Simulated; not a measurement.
# G0W0 on several functionals: Bi2Se3 (Paraguanajuatite)

One-shot GW is not self-consistent; how far does the start matter for Bi2Se3 (Paraguanajuatite)?

Main program and level: unnamed code; G0W0 on several functionals, plane waves, PAW.

Report form: the programs' logs are mostly left out.

In doubt: masses and optical values from hybrid runs of this build are listed as unsure (step 4), which bears on the screening that GW takes from such a start.

## (1) The structure

The structure is trigonal, space group R-3m (No. 166). Conventional cell: a = 4.143 Å, b = 4.143 Å, c = 28.636 Å, α = 90.00°, β = 90.00°, γ = 120.00°. Nearest to Bi lie 6 Se at 2.85 to 3.07 Å. Nearest to Se lie 6 Bi at 3.07 Å. Nearest to Se lie 3 Bi at 2.85 Å. Farther neighbours and most contacts between anions are not listed.

The cell and positions come from the Crystallography Open Database and are kept as given unless a step says otherwise. Spin-orbit coupling is left out unless a step names it. The default PAW set here is soft_2. Its files were made with PBE.

## (2) G0W0 on LDA

G0W0 replaces the xc potential by the self-energy, built once from these orbitals. Only a window of levels is corrected, while the sums run over the empty bands that the input names.

This step: G0W0 on LDA, plane waves, PAW.

File input.yaml:

```yaml
crystal:
  lattice:
    - [2.0715, 1.1959810826, 9.5453333333]
    - [-2.0715, 1.1959810826, 9.5453333333]
    - [0.0, -2.3919621653, 9.5453333333]
  atoms:
    - { symbol: Bi, position: [0.4008, 0.4008, 0.4008] }
    - { symbol: Bi, position: [0.5992, 0.5992, 0.5992] }
    - { symbol: Se, position: [0.0, 0.0, 0.0] }
    - { symbol: Se, position: [0.2117, 0.2117, 0.2117] }
    - { symbol: Se, position: [0.7883, 0.7883, 0.7883] }
kpoints:
  mp_grid: { grid: [4, 4, 4] }
hamiltonian:
  xc: lda
scf:
  occupations: { method: fixed }
gw:
  n_empty_bands: 423
  ecut_chi: 120
  qp_bands: [v2, c2]
  qp_kpoints: band_edges
  screening: { model: contour_deformation }
```

Started as:

```console
dft run input.yaml --threads 3 --pin off --max-ram 92160MiB --backend cuda --events-out ev --progress --plain --runs-dir out --devices 1 --max-vram 13GiB  # rebuilt from the run's record
```

Elapsed: 59 s, on 1 × NVIDIA H100 80GB HBM3 (shared by 6 runs) with 3 threads of AMD EPYC 7R13 (Zen 3), shared host; peak memory 1.9 GiB.

Numbers from this step:

```
bands summed                                 : 462
RPA ε∞ on this mesh (eigenvalues)            : 23.66, 23.66, 313.4
plane waves in the screening matrix          : 431
q-points in the mesh                         : 64
G0W0 gap on the mesh                         : 0.3497 eV
k of the valence top                         : 0, 0, 0
k of the conduction bottom                   : 0, 0, 0
starting gap on the mesh                     : 0.1106 eV
Z at the valence top                         : 0.6840
Z at the conduction bottom                   : 0.7121
least direct G0W0 gap on the computed points : 0.3497 eV
```

The gap on the mesh goes from 0.11 eV to 0.35 eV, a correction of +0.24 eV. The program marks an edge row as in doubt. Between the two edge states, bare exchange in place of the xc potential would open the gap by 3.32 eV, and correlation takes back 3.08 eV.

## (3) G0W0 on PBE

The same correction from a different start measures what one shot leaves open.

This step: G0W0 on PBE, plane waves, PAW.

input.yaml: that of step 2 with these lines changed.

```diff
@@ -14,3 +14,3 @@
 hamiltonian:
-  xc: lda
+  xc: pbe
 scf:
```

Wall time 56 s (1 × NVIDIA H100 80GB HBM3 (shared by 6 runs) with 3 threads); peak memory 1.9 GiB; 99 s of CPU time.

Numbers from this step:

```yaml
bands_summed: 462
rpa_eps_infinity_on_this_mesh_eigenvalues: 21.13, 21.13, 51.41
plane_waves_in_the_screening_matrix: 431
q_points_in_the_mesh: 64
g0w0_gap_on_the_mesh: 0.5221 eV
k_of_the_valence_top: 0, 0, 0
k_of_the_conduction_bottom: 0, 0, 0
starting_gap_on_the_mesh: 0.2284 eV
z_at_the_valence_top: 0.7370
z_at_the_conduction_bottom: 0.7688
least_direct_g0w0_gap_on_the_computed_points: 0.5221 eV
```

Against the run with 4×4×4 mesh, 423 empty bands, screening to 120 eV on LDA, the gap moves by +0.17 eV, while the start moved by +0.12 eV.

## (4) G0W0 on HSE06

This step: G0W0 on HSE06, plane waves, PAW.

input.yaml: that of step 3 with these lines changed.

```diff
@@ -14,3 +14,3 @@
 hamiltonian:
-  xc: pbe
+  xc: hse06
 scf:
```

Elapsed: 83 s, on 1 × NVIDIA H100 80GB HBM3 (shared by 6 runs) with 3 threads; peak memory 2.5 GiB; 2.3 min of CPU time.

This step gave:

* bands summed: 462
* RPA ε∞ on this mesh (eigenvalues): 14.13, 14.91, 14.91
* plane waves in the screening matrix: 431
* G0W0 gap on the mesh: 0.6410 eV
* k of the valence top: 0, 0, 0
* k of the conduction bottom: 0, 0, 0
* starting gap on the mesh: 0.6460 eV
* least direct G0W0 gap on the computed points: 0.6410 eV

Against the run with 4×4×4 mesh, 423 empty bands, screening to 120 eV on PBE, the gap moves by +0.12 eV, while the start moved by +0.42 eV.

## (5) The starts together

All on the 4×4×4 mesh with 423 empty bands and screening to 120 eV. Times are wall times on 1 × NVIDIA H100 80GB HBM3 (shared by 6 runs) with 3 threads of AMD EPYC 7R13 (Zen 3), shared host, good to a factor of about two.

```csv
start,starting gap (eV),shift (eV),G0W0 gap (eV),RPA ε∞ (harmonic mean),"Z (valence, conduction)",time
LDA,0.11,+0.24,0.35,34.20,"0.68, 0.71",59 s
PBE,0.23,+0.29,0.52,26.29,"0.74, 0.77",56 s
HSE06,0.65,−0.005,0.64,14.64,"0.77, 0.80",83 s
```

How the two edges are built up, in eV (the quasiparticle level is the starting level plus Σx plus Σc less Vxc):

```csv
run,edge,start,Σx,Σc,Vxc,Z,QP
LDA,valence top,8.74,-16.18,0.19,-15.93,0.68,8.68
LDA,conduction bottom,8.85,-10.22,-2.89,-13.29,0.71,9.03
PBE,valence top,9.07,-16.29,0.33,-15.59,0.74,8.71
PBE,conduction bottom,9.30,-10.00,-2.86,-12.79,0.77,9.23
HSE06,valence top,8.77,-16.51,0.55,-15.88,0.77,8.69
HSE06,conduction bottom,9.41,-9.54,-3.09,-12.55,0.80,9.33
```

For a hybrid start, Vxc holds its share of exact exchange.

## (6) Results

```yaml
g0w0_lda: 0.35 eV (start 0.11 eV)
g0w0_pbe: 0.52 eV (start 0.23 eV)
g0w0_hse06: 0.64 eV (start 0.65 eV)
known_limits: not at the basis limit; model gap, bands may invert with spin-orbit coupling; mesh may overstate the screening; screening runs away on this mesh; no spin-orbit coupling
```

What this shows: The starting gaps span 0.54 eV and the G0W0 gaps 0.29 eV. Between LDA and HSE06, 0.29 eV of the 0.54 eV survives, 54 %. The smallest correction, −0.005 eV, is on HSE06, the start nearest to reproducing itself. Bands and cutoff are finite, so the gap is not at the basis limit. The miss can reach some tenths of an eV and take either sign; the mesh is an error of its own. With atoms this heavy and so narrow a gap, spin-orbit coupling can invert the bands. These scalar-relativistic gaps are then model values, not to be set against experiment, and a spin-orbit change taken from DFT can't simply be added. For the PBE start: The RPA ε∞ on this mesh reaches over 25; with a narrow direct gap a coarse mesh can overstate it, and the correction is then too small. For the LDA start: On this mesh the RPA ε∞ passes 90, more than nearly any semiconductor shows; a coarse mesh does this where one point with a narrow direct gap carries much weight. The screening is then too strong, and the G0W0 gap should not be taken as the material's. The program marks a band-edge row as in doubt, so the gap is less sure than its digits.

[Paths, hosts, dates, memory and timing lines, banners, echoed tables and standing remarks are left out of the program output.]

[Logs are printed without paths, hosts, clocks, repeated set-up lines and the standing remarks that a program may print on its own settings, such as how far it seeks lower states.]

[Runs of the session that timed out or met a known fault of the program may be left out.]

[Cells called generated may have been cut or substituted from an entry of the Crystallography Open Database or the Materials Project.]

[Hosts, paths, dates, database ids (printed as entryN), source tags and the programs' standing remarks are cut or masked in the printed files.]
